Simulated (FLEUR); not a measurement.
# Mn2As: parallel and opposed starts, part 2 of 3

Aim: find out whether Mn2As carries moments, and which collinear order costs least.

FLEUR MaX-R8.1; PBE; all-electron FLAPW, Dirac cores, scalar-relativistic bands. The settings are cheaper than careful work needs.

So far. Step 2 (Order 1, typed as ferro ++++): After 34 cycles the largest moment stands at 3.28 μB. Step 3 (Order 2, typed as antiferro ++--): It lies 111 meV a seeded atom under the first start, and its largest moment is 3.62 μB against 3.28 μB.

## 4. Run 3 (antiferro +-+-)

An opposed order shows whether neighbours prefer unlike signs.

File inp.xml:

```
<?xml version="1.0" encoding="UTF-8" standalone="no"?>
<fleurInput fleurInputVersion="0.39">
   <comment>
      Mn2As
   </comment>
   <calculationSetup>
      <cutoffs Kmax="3.6" Gmax="9.0" GmaxXC="9.0" numbands="0"/>
      <scfLoop itmax="90" minDistance="0.00002" maxIterBroyd="15" imix="Anderson" alpha="0.05" precondParam="0.0" spinf="2.0" sdNocoIR="T"/>
      <coreElectrons ctail="T" frcor="F" kcrel="0" coretail_lmax="0"/>
      <xcFunctional name="pbe" relativisticCorrections="F"/>
      <magnetism jspins="2"/>
      <soc l_soc="F" theta="0.0" phi="0.0" spav="F"/>
      <expertModes spex="0" secvar="F"/>
      <geometryOptimization l_f="F" forcealpha="1.0" forcemix="BFGS" epsdisp="0.00001" epsforce="0.00001"/>
      <ldaU l_linMix="F" mixParam="0.05" spinf="1.0"/>
   </calculationSetup>
   <cell>
      <bzIntegration valenceElectrons="90.0" mode="hist" fermiSmearingEnergy="0.00183747">
         <kPointListSelection listName="default-1"/>
         <xi:include xmlns:xi="http://www.w3.org/2001/XInclude" href="kpts.xml"> </xi:include>
      </bzIntegration>
      <xi:include xmlns:xi="http://www.w3.org/2001/XInclude" href="sym.xml"> </xi:include>
      <bulkLattice scale="1.0">
         <bravaisMatrix>
            <row-1>    7.1223777636173997     0.0000000000000000     0.0000000000000000</row-1>
            <row-2>    0.0000000000000000     7.1223777636173997     0.0000000000000000</row-2>
            <row-3>    0.0000000000000000     0.0000000000000000    11.8637006102387979</row-3>
         </bravaisMatrix>
      </bulkLattice>
   </cell>
   <atomSpecies>
      <species name="Manganese 3.501" element="Mn" atomicNumber="25">
         <mtSphere radius="2.32" gridPoints="767" logIncrement="0.016"/>
         <atomicCutoffs lmax="12" lnonsphr="8"/>
         <electronConfig flipSpins="F">
            <coreConfig>(1s1/2) (2s1/2) (2p1/2) (2p3/2)</coreConfig>
            <valenceConfig>(3s1/2) (3p1/2) (3p3/2) (4s1/2) (3d3/2) (3d5/2)</valenceConfig>
            <stateOccupation state="(3d3/2)" spinUp="1.2505" spinDown="0.7495"/>
            <stateOccupation state="(3d5/2)" spinUp="3.0" spinDown="0.0"/>
         </electronConfig>
         <energyParameters s="4" p="4" d="3" f="4"/>
         <lo type="SCLO" l="0" n="3" eDeriv="0"/>
         <lo type="SCLO" l="1" n="3" eDeriv="0"/>
      </species>
      <species name="Manganese -3.501" element="Mn" atomicNumber="25">
         <mtSphere radius="2.32" gridPoints="767" logIncrement="0.016"/>
         <atomicCutoffs lmax="12" lnonsphr="8"/>
         <electronConfig flipSpins="F">
            <coreConfig>(1s1/2) (2s1/2) (2p1/2) (2p3/2)</coreConfig>
            <valenceConfig>(3s1/2) (3p1/2) (3p3/2) (4s1/2) (3d3/2) (3d5/2)</valenceConfig>
            <stateOccupation state="(3d3/2)" spinUp="0.7495" spinDown="1.2505"/>
            <stateOccupation state="(3d5/2)" spinUp="0.0" spinDown="3.0"/>
         </electronConfig>
         <energyParameters s="4" p="4" d="3" f="4"/>
         <lo type="SCLO" l="0" n="3" eDeriv="0"/>
         <lo type="SCLO" l="1" n="3" eDeriv="0"/>
      </species>
      <species name="Arsenic (As)" element="As" atomicNumber="33">
         <mtSphere radius="2.32" gridPoints="767" logIncrement="0.016"/>
         <atomicCutoffs lmax="12" lnonsphr="8"/>
         <electronConfig flipSpins="F">
            <coreConfig>(1s1/2) (2s1/2) (2p1/2) (2p3/2) (3s1/2) (3p1/2) (3p3/2)</coreConfig>
            <valenceConfig>(4s1/2) (3d3/2) (3d5/2) (4p1/2) (4p3/2)</valenceConfig>
            <stateOccupation state="(4p1/2)" spinUp="0.500000" spinDown="0.500000"/>
            <stateOccupation state="(4p3/2)" spinUp="1.000000" spinDown="1.000000"/>
         </electronConfig>
         <energyParameters s="4" p="4" d="3" f="4"/>
      </species>
   </atomSpecies>
   <atomGroups>
      <atomGroup species="Manganese 3.501">
         <relPos label="                   1">.0000000000 .0000000000 .0000000000</relPos>
         <force calculate="T" relaxXYZ="TTT"/>
      </atomGroup>
      <atomGroup species="Manganese -3.501">
         <relPos label="                   2">1.000/2.000 1.000/2.000 .0000000000</relPos>
         <force calculate="T" relaxXYZ="TTT"/>
      </atomGroup>
      <atomGroup species="Manganese 3.501">
         <relPos label="                   3">1.000/2.000 .0000000000 -.3300000000</relPos>
         <force calculate="T" relaxXYZ="TTT"/>
      </atomGroup>
      <atomGroup species="Manganese -3.501">
         <relPos label="                   4">.0000000000 1.000/2.000 .3300000000</relPos>
         <force calculate="T" relaxXYZ="TTT"/>
      </atomGroup>
      <atomGroup species="Arsenic (As)">
         <relPos label="                   5">1.000/2.000 .0000000000 .2650000000</relPos>
         <force calculate="T" relaxXYZ="TTT"/>
      </atomGroup>
      <atomGroup species="Arsenic (As)">
         <relPos label="                   6">.0000000000 1.000/2.000 -.2650000000</relPos>
         <force calculate="T" relaxXYZ="TTT"/>
      </atomGroup>
   </atomGroups>
   <output dos="F" band="F" slice="F">
      <bandDOS minEnergy="-.5*Htr" maxEnergy="0.5*Htr" sigma="0.015" storeEVData="T"/>
      <plotting iplot="0" polar="F">
         <plot TwoD="T" vec1="  1.0  0.0  0.0" vec2="  0.0  1.0  0.0" vec3="  0.0  0.0  1.0" zero="  0.0  0.0  0.0" file="plot"/>
      </plotting>
      <moessbauerParams electricFieldGradient="F" isomerShift="F" coreHyperfine="F" valenceHyperfine="F"/>
   </output>
</fleurInput>
```

File crystal.txt:

```
Mn2As
&input film=F cartesian=F /
3.76900000000  0.00000000000  0.00000000000
0.00000000000  3.76900000000  0.00000000000
0.00000000000  0.00000000000  6.27800000000
1.8897261246
1.0 1.0 1.0

6
25 0.00000000000  0.00000000000  0.00000000000 : 3.501
25 0.50000000000  0.50000000000  0.00000000000 : -3.501
25 0.50000000000  0.00000000000  0.67000000000 : 3.501
25 0.00000000000  0.50000000000  0.33000000000 : -3.501
33 0.50000000000  0.00000000000  0.26500000000
33 0.00000000000  0.50000000000  0.73500000000

&kpt div1=4 div2=4 div3=4 gamma=T /
```

Run with:

```sh
> OMP_NUM_THREADS=1 inpgen -f crystal.txt > inpgen.log  # inp.xml is then edited as shown
> OMP_NUM_THREADS=1 mpirun -n 4 fleur_MPI > fleur.log
```

The program printed:

```text
[banner, memory and clock lines left out]
Welcome to FLEUR        (www.flapw.de)
      MaX-Release 8.1          (www.max-centre.eu)

 ========== k-point set info ==========
 Selected k-point list: default-1
 k-point list type: mesh
 0 x 0 x 0
 Number of k points: 28

 [... set-up left out ...]
 Iteration:     1   Distance:      15.69743503 me/bohr^3
 Iteration:     2   Distance:       9.20001805 me/bohr^3
 Iteration:     3   Distance:       8.65788060 me/bohr^3
 Iteration:     4   Distance:       5.00868650 me/bohr^3
 Iteration:     5   Distance:       3.05010914 me/bohr^3
[...]
<sumOfEigenvalues value="    -5291.3636790174">
               <coreElectrons value="-5224.7636183711"/>
               <valenceElectrons value="-66.6000606463"/>
            </sumOfEigenvalues>
         [... left out ...]
            <freeEnergy value="-9156.7811167576"/>
            <extrapolationTo0K value="-9156.7803271301"/>
         </totalEnergy>
         <densityConvergence units="me/bohr^3">
            <chargeDensity spin="1" distance="0.0000124578"/>
            <chargeDensity spin="2" distance="0.0000116280"/>
            <overallChargeDensity distance="0.0000188341"/>
            <spinDensity distance="0.0000150364"/>
         </densityConvergence>
      </iteration>
```

It took 4.4 min on 4 MPI ranks of Arm Neoverse V1, shared host; peak memory 0.67 GiB; 18 min of CPU time.

Spin moment in the muffin-tin sphere by atom:

```
atom  spin moment in the muffin-tin sphere (μB)
 Mn1                                       2.35
 Mn2                                      -2.35
 Mn3                                       3.52
 Mn4                                      -3.52
 As5                                      -0.01
 As6                                       0.01
```

Numbers from this step:

- free energy: -249168.7077 eV
- program's band gap on this mesh (in a metal only a level spacing): 0 eV
- magnetization: 0 μB
- final state: antiferromagnetic

It lies 40.0 meV a seeded atom under the first start, and its largest moment is 3.52 μB against 3.28 μB.

## 5. Order 4, typed as no spin polarisation

A spinless run gives the zero against which the gain from the moments is read.

File inp.xml:

```
<?xml version="1.0" encoding="UTF-8" standalone="no"?>
<fleurInput fleurInputVersion="0.39">
   <comment>
      Mn2As
   </comment>
   <calculationSetup>
      <cutoffs Kmax="3.6" Gmax="9.0" GmaxXC="9.0" numbands="0"/>
      <scfLoop itmax="90" minDistance="0.00002" maxIterBroyd="15" imix="Anderson" alpha="0.05" precondParam="0.0" spinf="2.0" sdNocoIR="T"/>
      <coreElectrons ctail="T" frcor="F" kcrel="0" coretail_lmax="0"/>
      <xcFunctional name="pbe" relativisticCorrections="F"/>
      <magnetism jspins="1"/>
      <soc l_soc="F" theta="0.0" phi="0.0" spav="F"/>
      <expertModes spex="0" secvar="F"/>
      <geometryOptimization l_f="F" forcealpha="1.0" forcemix="BFGS" epsdisp="0.00001" epsforce="0.00001"/>
      <ldaU l_linMix="F" mixParam="0.05" spinf="1.0"/>
   </calculationSetup>
   <cell>
      <bzIntegration valenceElectrons="90.0" mode="hist" fermiSmearingEnergy="0.00183747">
         <kPointListSelection listName="default-1"/>
         <xi:include xmlns:xi="http://www.w3.org/2001/XInclude" href="kpts.xml"> </xi:include>
      </bzIntegration>
      <xi:include xmlns:xi="http://www.w3.org/2001/XInclude" href="sym.xml"> </xi:include>
      <bulkLattice scale="1.0">
         <bravaisMatrix>
            <row-1>    7.1223777636173997     0.0000000000000000     0.0000000000000000</row-1>
            <row-2>    0.0000000000000000     7.1223777636173997     0.0000000000000000</row-2>
            <row-3>    0.0000000000000000     0.0000000000000000    11.8637006102387979</row-3>
         </bravaisMatrix>
      </bulkLattice>
   </cell>
   <atomSpecies>
      <species name="Manganese (Mn)" element="Mn" atomicNumber="25">
         <mtSphere radius="2.32" gridPoints="767" logIncrement="0.016"/>
         <atomicCutoffs lmax="12" lnonsphr="8"/>
         <electronConfig flipSpins="F">
            <coreConfig>(1s1/2) (2s1/2) (2p1/2) (2p3/2)</coreConfig>
            <valenceConfig>(3s1/2) (3p1/2) (3p3/2) (4s1/2) (3d3/2) (3d5/2)</valenceConfig>
            <stateOccupation state="(3d3/2)" spinUp="1.000000" spinDown="1.000000"/>
            <stateOccupation state="(3d5/2)" spinUp="1.500000" spinDown="1.500000"/>
         </electronConfig>
         <energyParameters s="4" p="4" d="3" f="4"/>
         <lo type="SCLO" l="0" n="3" eDeriv="0"/>
         <lo type="SCLO" l="1" n="3" eDeriv="0"/>
      </species>
      <species name="Arsenic (As)" element="As" atomicNumber="33">
         <mtSphere radius="2.32" gridPoints="767" logIncrement="0.016"/>
         <atomicCutoffs lmax="12" lnonsphr="8"/>
         <electronConfig flipSpins="F">
            <coreConfig>(1s1/2) (2s1/2) (2p1/2) (2p3/2) (3s1/2) (3p1/2) (3p3/2)</coreConfig>
            <valenceConfig>(4s1/2) (3d3/2) (3d5/2) (4p1/2) (4p3/2)</valenceConfig>
            <stateOccupation state="(4p1/2)" spinUp="0.500000" spinDown="0.500000"/>
            <stateOccupation state="(4p3/2)" spinUp="1.000000" spinDown="1.000000"/>
         </electronConfig>
         <energyParameters s="4" p="4" d="3" f="4"/>
      </species>
   </atomSpecies>
   <atomGroups>
      <atomGroup species="Manganese (Mn)">
         <relPos label="                   1">-1.000/4.000 -1.000/4.000 .0000000000</relPos>
         <relPos label="                   2">1.000/4.000 1.000/4.000 .0000000000</relPos>
         <force calculate="T" relaxXYZ="TTT"/>
      </atomGroup>
      <atomGroup species="Manganese (Mn)">
         <relPos label="                   3">1.000/4.000 -1.000/4.000 -.3300000000</relPos>
         <relPos label="                   4">-1.000/4.000 1.000/4.000 .3300000000</relPos>
         <force calculate="T" relaxXYZ="TTT"/>
      </atomGroup>
      <atomGroup species="Arsenic (As)">
         <relPos label="                   5">1.000/4.000 -1.000/4.000 .2650000000</relPos>
         <relPos label="                   6">-1.000/4.000 1.000/4.000 -.2650000000</relPos>
         <force calculate="T" relaxXYZ="TTT"/>
      </atomGroup>
   </atomGroups>
   <output dos="F" band="F" slice="F">
      <bandDOS minEnergy="-.5*Htr" maxEnergy="0.5*Htr" sigma="0.015" storeEVData="T"/>
      <plotting iplot="0" polar="F">
         <plot TwoD="T" vec1="  1.0  0.0  0.0" vec2="  0.0  1.0  0.0" vec3="  0.0  0.0  1.0" zero="  0.0  0.0  0.0" file="plot"/>
      </plotting>
      <moessbauerParams electricFieldGradient="F" isomerShift="F" coreHyperfine="F" valenceHyperfine="F"/>
   </output>
</fleurInput>
```

File crystal.txt:

```
Mn2As
&input film=F cartesian=F /
3.76900000000  0.00000000000  0.00000000000
0.00000000000  3.76900000000  0.00000000000
0.00000000000  0.00000000000  6.27800000000
1.8897261246
1.0 1.0 1.0

6
25 0.00000000000  0.00000000000  0.00000000000
25 0.50000000000  0.50000000000  0.00000000000
25 0.50000000000  0.00000000000  0.67000000000
25 0.00000000000  0.50000000000  0.33000000000
33 0.50000000000  0.00000000000  0.26500000000
33 0.00000000000  0.50000000000  0.73500000000

&kpt div1=4 div2=4 div3=4 gamma=T /
```

The program printed:

```text
[banner, memory and clock lines left out]
Welcome to FLEUR        (www.flapw.de)
      MaX-Release 8.1          (www.max-centre.eu)

 ========== k-point set info ==========
 Selected k-point list: default-1
 k-point list type: mesh
 0 x 0 x 0
 Number of k points: 20

 [... set-up left out ...]
 Iteration:     1   Distance:      35.21027358 me/bohr^3
 Iteration:     2   Distance:      55.61681462 me/bohr^3
 Iteration:     3   Distance:      16.54299202 me/bohr^3
 Iteration:     4   Distance:      13.98442900 me/bohr^3
 Iteration:     5   Distance:       8.96139330 me/bohr^3
[...]
<FermiEnergy value="0.3295415324" units="Htr"/>
         [... left out ...]
         <totalEnergy value="    -9156.6958248475" units="Htr">
            <sumOfEigenvalues value="    -5293.5731764918">
               <coreElectrons value="-5226.3189919629"/>
               <valenceElectrons value="-67.2541845289"/>
            </sumOfEigenvalues>
         [... left out ...]
            <freeEnergy value="-9156.6988733524"/>
            <extrapolationTo0K value="-9156.6973490999"/>
         </totalEnergy>
         <densityConvergence units="me/bohr^3">
            <chargeDensity spin="1" distance="0.0000189886"/>
         </densityConvergence>
      </iteration>
```

The job ended after 31 s (4 MPI ranks; peak memory 0.31 GiB).

This step gave:

```yaml
free_energy: -249166.4698 eV
program_s_band_gap_on_this_mesh_in_a_metal_only_a_level_spacing: 0.01002 eV
final_state: non-magnetic (no spin polarisation)
```

It lies 519 meV a seeded atom over the first start.

(Part 2 of 3 ends here.)

[Logs and program files are shortened in this print: banners, set-up blocks, solver, clock and traceback lines can be left out without a mark of their own.]

[Logs are printed without paths, hosts, clocks, repeated set-up lines and the standing remarks that a program may print on its own settings, such as how far it seeks lower states.]

[Hosts, paths, dates, database ids (printed as entryN), source tags and the programs' standing remarks are cut or masked in the printed files.]

[Where a cell is said to come from a database of computed structures, the database is the Materials Project.]
